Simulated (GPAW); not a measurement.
# How TiSi2 absorbs and reflects light, part 2 of 2

Aim: the dielectric function of TiSi2, and the optical constants that follow from it.

GPAW 26.7.0; DFT, LDA, plane-wave PAW (GPAW data sets), scalar-relativistic, RPA, optical limit.

So far. Step 2 (Ground state): There are states at the Fermi level within the smearing, so the occupations stay smeared and the carriers get a Drude term.

## (4) Spectrum (continued)

Sum at mesh points, not converged in k. The loss function −Im 1/ε at q → 0 by energy loss; read off at these points:

```csv
energy loss (eV),E ∥ x,E ∥ y,E ∥ z
0.5,0.0218,0.0238,0.0348
1.0,0.0257,0.0197,0.0308
1.5,0.0357,0.0230,0.0322
2.0,0.0400,0.0330,0.0408
2.5,0.0384,0.0378,0.0438
3.0,0.0475,0.0462,0.0448
3.5,0.0528,0.0606,0.0389
4.0,0.0528,0.0618,0.0374
4.5,0.0613,0.0696,0.0505
5.0,0.0640,0.0602,0.0576
5.5,0.0628,0.0505,0.0533
6.0,0.0661,0.0586,0.0575
6.5,0.0664,0.0628,0.0598
7.0,0.0772,0.0576,0.0651
7.5,0.0724,0.0618,0.0666
8.0,0.0876,0.0651,0.0677
8.5,0.0981,0.0786,0.0758
9.0,0.0915,0.0829,0.0817
9.5,0.0940,0.0973,0.0874
10.0,0.108,0.109,0.0966
10.5,0.119,0.119,0.107
11.0,0.133,0.135,0.130
11.5,0.155,0.150,0.145
12.0,0.182,0.177,0.151
12.5,0.216,0.182,0.170
13.0,0.226,0.202,0.192
13.5,0.223,0.226,0.199
```

Sum at mesh points, not converged in k. The Im ε, E ∥ x by photon energy; read off at these points:

```csv
photon energy (eV),without local fields,with local fields
0.500,33.7,33.7
0.750,22.9,22.8
1.000,26.7,26.5
1.178,29.1,29.0
1.250,28.7,28.6
1.500,25.6,25.4
1.750,21.0,20.6
2.000,20.0,19.6
2.250,20.7,20.4
2.500,22.5,22.3
2.547,22.6,22.4
2.750,20.7,20.6
3.000,19.9,19.8
3.250,17.8,17.7
3.500,17.7,17.6
3.750,19.1,19.0
4.000,18.7,18.8
4.250,17.7,18.1
4.500,15.9,16.2
4.750,15.0,15.3
5.000,15.2,15.6
5.250,15.1,15.5
5.500,14.7,14.9
5.750,13.2,13.3
6.000,12.9,13.0
6.250,11.8,11.8
6.500,10.0,9.92
6.750,8.86,8.73
7.000,8.37,8.06
7.250,7.84,7.48
7.500,6.78,6.48
7.750,5.33,5.06
8.000,4.81,4.57
8.250,4.39,4.25
8.500,4.07,3.97
8.750,3.80,3.71
9.000,3.20,3.14
9.250,2.68,2.63
9.500,2.34,2.30
9.750,1.92,1.88
10.000,1.76,1.73
10.250,1.58,1.57
10.500,1.40,1.40
10.750,1.29,1.31
11.000,1.15,1.18
11.250,1.05,1.06
11.500,0.978,0.994
11.750,0.908,0.927
12.000,0.842,0.876
12.250,0.785,0.831
12.500,0.764,0.815
12.750,0.707,0.778
13.000,0.608,0.710
13.250,0.506,0.629
13.500,0.415,0.528
13.750,0.376,0.482
```

Sum at mesh points, not converged in k. Reflectivity at normal incidence against photon energy; read off at these points:

```csv
photon energy (eV),E ∥ x (%),E ∥ y (%),E ∥ z (%)
0.500,73.5,50.2,67.8
0.750,51.3,53.8,46.6
1.000,53.5,55.2,49.7
1.212,55.0,52.2,48.5
1.250,54.9,52.2,48.4
1.500,53.7,54.5,50.0
1.750,49.3,54.7,48.0
2.000,48.4,52.0,46.3
2.250,49.1,53.6,45.4
2.500,51.0,54.1,45.1
2.585,51.3,53.4,45.3
2.750,50.5,52.7,44.0
3.000,50.1,52.5,43.7
3.250,48.1,50.9,43.8
3.500,47.8,49.3,45.8
3.750,49.6,46.3,48.9
4.000,51.2,48.1,53.1
4.250,51.4,46.2,54.5
4.380,52.5,44.7,52.5
4.500,51.7,44.8,52.4
4.750,50.3,45.0,53.5
5.000,50.8,47.1,52.9
5.250,52.8,50.9,54.1
5.500,54.8,56.4,57.0
5.750,54.8,57.7,58.5
6.000,56.4,58.4,59.4
6.250,58.3,59.5,61.1
6.500,61.2,60.3,62.8
6.750,59.4,62.0,62.5
7.000,60.0,65.7,63.5
7.250,61.2,68.4,65.6
7.500,64.4,68.7,66.4
7.670,65.9,69.5,67.8
7.750,65.8,70.0,68.6
8.000,64.0,71.2,69.8
8.147,63.5,71.8,70.0
8.250,63.7,71.5,70.1
8.500,63.1,70.2,70.0
8.750,64.1,69.5,70.8
9.000,67.1,71.4,71.1
9.250,68.5,70.9,72.5
9.500,69.6,70.4,72.4
9.684,71.0,70.6,72.9
9.750,71.0,70.7,73.1
10.000,69.8,70.1,72.9
10.250,70.0,71.5,73.2
10.500,70.2,71.1,73.4
10.750,69.7,70.2,72.6
11.000,70.1,70.4,71.7
11.250,70.1,69.3,70.2
11.500,69.4,70.4,70.8
11.750,69.0,69.4,71.7
12.000,68.2,68.9,72.6
12.250,67.6,68.6,71.4
12.500,66.2,70.5,72.3
12.750,66.1,70.8,73.0
13.000,67.2,71.2,72.8
13.250,68.9,70.7,72.5
13.500,70.9,71.5,74.5
13.750,70.7,71.5,74.9
```

At chosen wavelengths:

```csv
wavelength (nm),n x,k x,R (%) x,1/α x,n y,k y,R (%) y,1/α y
1550,4.37,2.597,50.9,48 nm,5.88,2.058,54.4,60 nm
1064,4.92,2.941,55.0,29 nm,5.17,2.380,52.7,36 nm
800,4.03,2.926,52.4,22 nm,5.20,2.698,54.5,24 nm
633,4.02,2.471,48.6,20 nm,4.44,2.781,52.4,18 nm
365,3.39,2.594,47.9,11 nm,3.07,2.832,50.1,10 nm
308,3.18,2.935,51.2,8.4 nm,2.97,2.673,48.1,9.2 nm
193,1.70,3.158,60.6,4.9 nm,1.85,3.244,60.3,4.7 nm
```

A polished face would reflect 49 % of daylight and look light grey (CIE x = 0.312, y = 0.330 under D65).

## (5) Results

What this shows: At this level (LDA, RPA) TiSi2 is a metal. The mesh is too coarse to trust the carriers' weight, the reflectivity or the colour to better than tens of per cent. A polished face would reflect 49 % of daylight and look light grey (CIE x = 0.312, y = 0.330 under D65). The carriers' damping of 0.05 eV is typed, not computed; it shapes the response at the lowest energies. The atoms keep their fractional positions in the strained cell; they aren't relaxed. In this version of GPAW the matrix elements of the optical limit are incomplete, which can lower ε − 1 by up to a tenth where first-row anions or d states rule, and shift it by more in d metals. GPAW's carrier term has the form −ωp²/(ω + i·rate)², which damps like twice the rate and fails at low energy, so the curves leave the lowest energies out. The sum runs over mesh points 0.21 Å⁻¹ apart with no interpolation, so peaks are partly noise of the mesh, and the Drude plasma energy, a sum over the Fermi surface, isn't converged. Besides steps told in other documents, this task had 3 steps that ran out of time; those not told in a step above aren't shown.

What the underlying runs cost (GPAW, LDA, TiSi2, 6 atoms, cutoff 500 eV), all on 1 thread of Intel Xeon Platinum 8488C (Sapphire Rapids), shared host:

| run | k-mesh | local-field cutoff | wall time |
| --- | --- | --- | --- |
| SCF | 7×7×6 | – | 95 s |
| states at fixed density | 9×9×9 | – | 9.2 min |
| dielectric function | 9×9×9 | 50 eV | 2.6 min |

Each time is that of one step. Some steps read the files of earlier runs, which need not all be listed here.

[Machine, clock and banner lines and Python warnings are left out of the logs.]

[Logs are printed without paths, hosts, clocks, repeated set-up lines and the standing remarks that a program may print on its own settings, such as how far it seeks lower states.]

[Hosts, paths, dates, database ids (printed as entryN), source tags and the programs' standing remarks are cut or masked in the printed files.]
